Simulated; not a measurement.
# Charge state 0 of Sb_O in BaZrO3 (I4/mcm), part 3 of 3

Wanted: the geometry of Sb_O at charge 0 in BaZrO3 (I4/mcm), and the states that it brings. We take a cell of 80 host atoms with 1 O taken out and 1 Sb put in.

Plane-wave PAW DFT, PBEsol; relaxation and single points of a defect supercell.

So far. Step 3 (Single point on the relaxed structure): Under PBEsol at the zone centre alone, the highest filled state is spin down, spread over 4 of 80 atoms, and the lowest empty one, 0.44 eV above it, is spin down, spread over 4 of 80 atoms.

## 4. A variation

Level of this step: plane-wave PAW DFT, PBEsol; relaxation of a defect supercell at fixed charge, one choice changed.

The first relaxation is repeated from another random start, with a change in its input.

Contents of q0_M1.try1/input.yaml:

```yaml
crystal:
  lattice:
    - [-5.89717397, 5.89717397, 8.38024882]
    - [5.89717397, -5.89717397, 8.38024882]
    - [5.89717397, 5.89717397, -8.38024882]
  atoms:
    - { symbol: Ba, position: [0.375, 0.125, 0.25] }
    - { symbol: Ba, position: [0.125, 0.375, 0.25] }
[... 6 atom lines left out ...]
    - { symbol: O, position: [0.36302813, 0.38697187, 0.25] }
[... 32 atom lines left out ...]
    - { symbol: Ba, position: [0.625, 0.375, 0.25] }
[... 4 atom lines left out ...]
    - { symbol: Sb, position: [0.61302813, 0.36302813, 0.47605625] }
[... 2 atom lines left out ...]
    - { symbol: O, position: [0.63697187, 0.11302813, 0.25] }
[... 3 atom lines left out ...]
    - { symbol: Zr, position: [0.75, 0.25, 0.5] }
    - { symbol: O, position: [0.875, 0.375, 0.5] }
    - { symbol: O, position: [0.625, 0.125, 0.5] }
[... 2 atom lines left out ...]
    - { symbol: O, position: [0.86302813, 0.38697187, 0.75] }
[... 13 atom lines left out ...]
    - { symbol: Zr, position: [0.5, 0.5, 0.5] }
[... 2 atom lines left out ...]
    - { symbol: O, position: [0.625, 0.625, 0.5] }
[... 3 atom lines left out ...]
    - { symbol: O, position: [0.63697187, 0.61302813, 0.75] }
  host:
    repeats: [2, 2, 2]
    atoms:
      - { symbol: Ba, position: [0.75, 0.25, 0.5] }
      - { symbol: Ba, position: [0.25, 0.75, 0.5] }
      # ... 8 more atoms of the perfect host
basis:
  ecutwfc: 420
  xc_grid: 2
hamiltonian:
  xc: pbesol
kpoints:
  mp_grid: { grid: [1, 1, 1] }
magnetization:
  spin_polarized: true
  initial_magnetization: 1
scf:
  occupations: { method: fermi_dirac, width: 0.01 }
  max_iter: 100
output:
  forces: true
  charged_corrections:
    epsilon: [4.93, 4.93, 4.98]
    static_epsilon: [57.05, 57.05, 52.85]
    defect_position: [0.619684, 0.369684, 0.489367]
relax:
  f_tol: 0.02
  max_steps: 40
  random_displacement: { amplitude: 0.03, seed: 7482 }
```

The run is started by

```console
$ dft run input.yaml --threads 4 --pin off --max-ram 6594MiB --backend cpu --events-out ev --progress --plain --runs-dir out
```

Numbers of over 12 decimals in the logs are rounded to 6 here.

Log:

```text
[...]
Crystal: 80 atoms, lattice volume = 1165.748 Å³
Basis set: ecut = 420 eV, 22805 PW (Γ), exchange–correlation on 160×160×160 points (8 copies of the dense FFT grid, shifted against one another)
Bands: 405, of which v1, the nominal top of the filled ones, is band 325 counted from 1 (324 counted from 0)
Symmetry: 1 space group operations
k-points: 1
[...]
Starting moments: Σ|m| = 1 μB on 80 of 80 sites
[...]
SCF iter   1: F=—  HF=-192706.211931 eV  |F-HF|=—  |Δ(HF+E_count)|=         —  Δρ=4.12e-2 (↑4.08e-2 ↓4.12e-2)  dr2=1.14e2  dr2_m=6.67e-3  M=0.707 μB ∫|m|=0.727 μB  β_m=0.30  ethr=3.10e-3  ⟨swp⟩=8.0  Hψ=3923  notcnv=0  defer=71
[...]
SCF iter  12: F=-192756.689611 eV  HF=-192756.689611 eV  |F-HF|=1.31e-7  |Δ(HF+E_count)|=   1.65e-7  Δρ=2.03e-6 (↑2.03e-6 ↓1.85e-6)  dr2=1.72e-7  dr2_m=5.73e-10  M=1.000 μB ∫|m|=1.088 μB  ethr=9.72e-11  ⟨swp⟩=2.0  Hψ=2277  notcnv=0
SCF 1 converged in 12 iterations: F = -192756.689611 eV  dr2 = 1.72e-7
[...]
relax step   1: F+E_penalty+E_count = -192756.68961104 eV  Δ(F+E_penalty+E_count) = +0.000e0 eV  max|allowed force component| = 1.325e1 eV/Å  Δτ_max = 0.0000 Å  (12 SCF iters, dr2 threshold 1.00e-5 eV, accepted)
[...]
relax step   2: F+E_penalty+E_count = -192761.12309986 eV  Δ(F+E_penalty+E_count) = -4.433e0 eV  max|allowed force component| = 3.468e0 eV/Å  Δτ_max = 0.1949 Å  (6 SCF iters, dr2 threshold 1.00e-4 eV, accepted)
[...]
relax step   5: F+E_penalty+E_count = -192764.43269072 eV  Δ(F+E_penalty+E_count) = -6.074e-1 eV  max|allowed force component| = 8.654e-1 eV/Å  Δτ_max = 0.2000 Å  (9 SCF iters, dr2 threshold 1.00e-4 eV, accepted)
[...]
relax step  10: F+E_penalty+E_count = -192765.13027647 eV  Δ(F+E_penalty+E_count) = -5.104e-2 eV  max|allowed force component| = 8.484e-2 eV/Å  Δτ_max = 0.0470 Å  (6 SCF iters, dr2 threshold 2.62e-5 eV, accepted)
[...]
relax step  15: F+E_penalty+E_count = -192765.13841171 eV  Δ(F+E_penalty+E_count) = -3.811e-4 eV  max|allowed force component| = 5.560e-3 eV/Å  Δτ_max = 0.0084 Å  (6 SCF iters, accepted)
NSCF: frozen V_eff on 1 k-points
[...]
SCF converged after 6 iterations
Magnetization: 1.0000 μB (325.0000 up, 324.0000 down)
Absolute magnetization: 1.1043 μB (∫|ρ↑−ρ↓|, with the PAW one-centre terms)
[...]
Per-site moments (μB) at R_I (Å): [(0.015261, 1.104124), (0.000228913, 1.105919), (-8.686057230149452e-5, 0.854331), [... 77 left out ...]
Free energy (F): -192765.138412 eV
[...]
Internal energy: -192765.138412 eV  (E = F + TS)
E sigma→0 (E₀):  -192765.138412 eV
Fermi energy:    12.202969 eV
[...]
--- Forces (eV/Å), atoms counted from 1 ---
  atom   1  Ba     0.00108623     0.00087734    -0.00069598
  atom   2  Ba    -0.00068370    -0.00035308     0.00121831
  [... 39 atoms left out ...]
  atom  42  Ba     0.00121109     0.00099160     0.00085093
  [... 4 atoms left out ...]
  atom  47  Sb    -0.00333829    -0.00409343     0.00033916
  [... 6 atoms left out ...]
  atom  54  Zr     0.00555962     0.00540047    -0.00039014
  atom  55  O      0.00143919    -0.00274168    -0.00032579
  atom  56  O      0.00146013    -0.00320574    -0.00000538
  [... 2 atoms left out ...]
  atom  59  O      0.00067672     0.00224439     0.00005051
  [... 13 atoms left out ...]
  atom  73  Zr     0.00322547     0.00531971     0.00049937
  [... 2 atoms left out ...]
  atom  76  O     -0.00221017     0.00180974    -0.00114095
  [... 3 atoms left out ...]
  atom  80  O      0.00267294     0.00107121     0.00009405
  max |Σ_I F_I| component: 1.43e-5 eV/Å
--- Band table (eV) ---
[...]
--- The result so far, ahead of a search for a lower minimum behind the relaxation; the run's own can be another ---
--- Relaxed structure (15 steps of the walk, 15 accepted, 0 SCFs on fresh bases) ---
  F+E_penalty+E_count = -192765.13841171 eV   max|allowed force component| = 5.560e-3 eV/Å
  atoms:
    - { symbol: Ba, position: [0.347490, 0.097539, 0.225790] }
    - { symbol: Ba, position: [0.110875, 0.370353, 0.241191] }
    [... 39 atoms left out ...]
    - { symbol: Ba, position: [0.628235, 0.378291, 0.225789] }
[...]
- { symbol: Sb, position: [0.607179, 0.357247, 0.464441] }
[...]
- { symbol: Zr, position: [0.776780, 0.217354, 0.494145] }
    - { symbol: O, position: [0.902643, 0.350770, 0.503309] }
    - { symbol: O, position: [0.652545, 0.100659, 0.503317] }
[...]
- { symbol: O, position: [0.866109, 0.384899, 0.751009] }
    [... 13 atoms left out ...]
    - { symbol: Zr, position: [0.467280, 0.526843, 0.494138] }
    [... 2 atoms left out ...]
    - { symbol: O, position: [0.600670, 0.652689, 0.503247] }
    [... 3 atoms left out ...]
    - { symbol: O, position: [0.634823, 0.616173, 0.750995] }
    [... 80 atoms left out ...]
```

The job ended after 6.5 min (4 threads of Arm Neoverse V2, shared host; peak memory 2.9 GiB).

The change under test: free moment. Keys that steer the run, such as step limits, occupations and the start, can differ too, as the input shows.

Relaxation path:

| step | energy less that of the first step (eV) | largest force component (eV/Å) |
| --- | --- | --- |
| 1 | 0.0000 | 13.2549 |
| 2 | -4.4335 | 3.4683 |
| 3 | -6.3120 | 1.5084 |
| 4 | -7.1357 | 0.9784 |
| 5 | -7.7431 | 0.8654 |
| 6 | -8.0117 | 0.6646 |
| 7 | -8.1729 | 0.3682 |
| 8 | -8.3549 | 0.3726 |
| 9 | -8.3896 | 0.2457 |
| 10 | -8.4407 | 0.0848 |
| 11 | -8.4441 | 0.0962 |
| 12 | -8.4471 | 0.0496 |
| 13 | -8.4475 | 0.0552 |
| 14 | -8.4484 | 0.0314 |
| 15 | -8.4488 | 0.0056 |

The atoms that moved most (Å, from the sites as typed, ahead of the random displacement):

| atom | dx | dy | dz | length |
| --- | --- | --- | --- | --- |
| O38 | 0.529 | 0.156 | 0.000 | 0.552 |
| O58 | 0.156 | 0.529 | 0.000 | 0.552 |
| Zr73 | 0.318 | -0.384 | 0.000 | 0.499 |
| Zr54 | -0.384 | 0.317 | 0.000 | 0.498 |
| O15 | 0.327 | -0.286 | -0.001 | 0.435 |
| O76 | 0.327 | -0.286 | 0.001 | 0.434 |
| O56 | -0.286 | 0.327 | -0.001 | 0.434 |
| O55 | -0.286 | 0.327 | 0.001 | 0.434 |

With the change (free moment) the relaxation ends 0.000 eV below the first, level with it.

From the caveats of place-levels on the PBEsol run of this state at the zone centre alone, each cut to its opening words:

- charge 0 (1 μB): its only k-point is the zone centre, where a defect's energies can be off by tenths of an eV or more
- charge 0 (1 μB): its alignment with the host at atomic sites is doubtful: the mean over the far sites moves by +0.0504 eV from their farther parts to their nearer, more than [...]
- charge 0 (1 μB): its displacements don't fall off away from the defect: farther atoms stand 0.085 Å off the host's places
- charge 0 (1 μB): flagged: stability check not made

The relaxation ends 106 meV an atom lower than the displaced start, with a largest force component of 0.0056 eV/Å.

## 5. What came out

```yaml
charge: 0
total_moment: 1.00 μB, locked in the input
energy_gained_in_the_first_finished_relaxation_of_this_state_as_set_up: 8.66 eV, from the randomly displaced start
largest_displacement_from_the_ideal_sites: 0.55 Å
neighbours_of_sb47: Zr 2.59, Zr 2.59, O 3.07, O 3.08, Ba 3.08, Ba 3.08 Å
move_of_sb47_off_its_site: 0.10 Å
highest_filled_state_at_the_first_k_point: spin down, spread over 4 of 80 atoms
lowest_empty_state_at_the_first_k_point: 0.44 eV above it, spin down, spread over 4 of 80 atoms
largest_contact_hyperfine_coupling: -88 MHz (121Sb, Sb47)
```

What this shows: At charge 0 the cell relaxes by 8.66 eV from its start (a figure that depends in part on that start) in its first finished relaxation; after the last one (PBEsol) atoms stand up to 0.55 Å from the ideal sites; at the first k-point the highest filled state is spread over 4 of 80 atoms and the lowest empty one lies 0.44 eV above it. place-levels (PBEsol) holds charge 0 at 1 μB, and puts (0/−1) at 2.43 eV above the valence top, with a gap of 3.25 eV. The energy fell by 8.658 eV from the randomly displaced start; against the sites as typed, O38 ends farthest off, by 0.55 Å, once the mean shift is taken out. With the change (free moment) the relaxation ends 0.000 eV below the first, level with it. Keep in mind: sampling at the zone centre alone can move energies of charged and open-shell states by tenths of an eV or more in cells of this size; the static dielectric constant is over ten times the electronic one, which points to a soft mode and may be far too large; PBEsol makes the gap too small and tends to spread out bound carriers; spin–orbit coupling, which can matter with heavy atoms, is left out.

[Logs are printed without paths, hosts, clocks, repeated set-up lines and the standing remarks that a program may print on its own settings, such as how far it seeks lower states.]

[Hosts, paths, dates, database ids (printed as entryN), source tags and the programs' standing remarks are cut or masked in the printed files.]

[A defect's name tells the site on which it was built; relaxed atoms can leave that site.]

[For some hosts the program warned that the k-mesh of the response run may be too coarse for force constants and the static dielectric constant; such warnings are not shown here.]
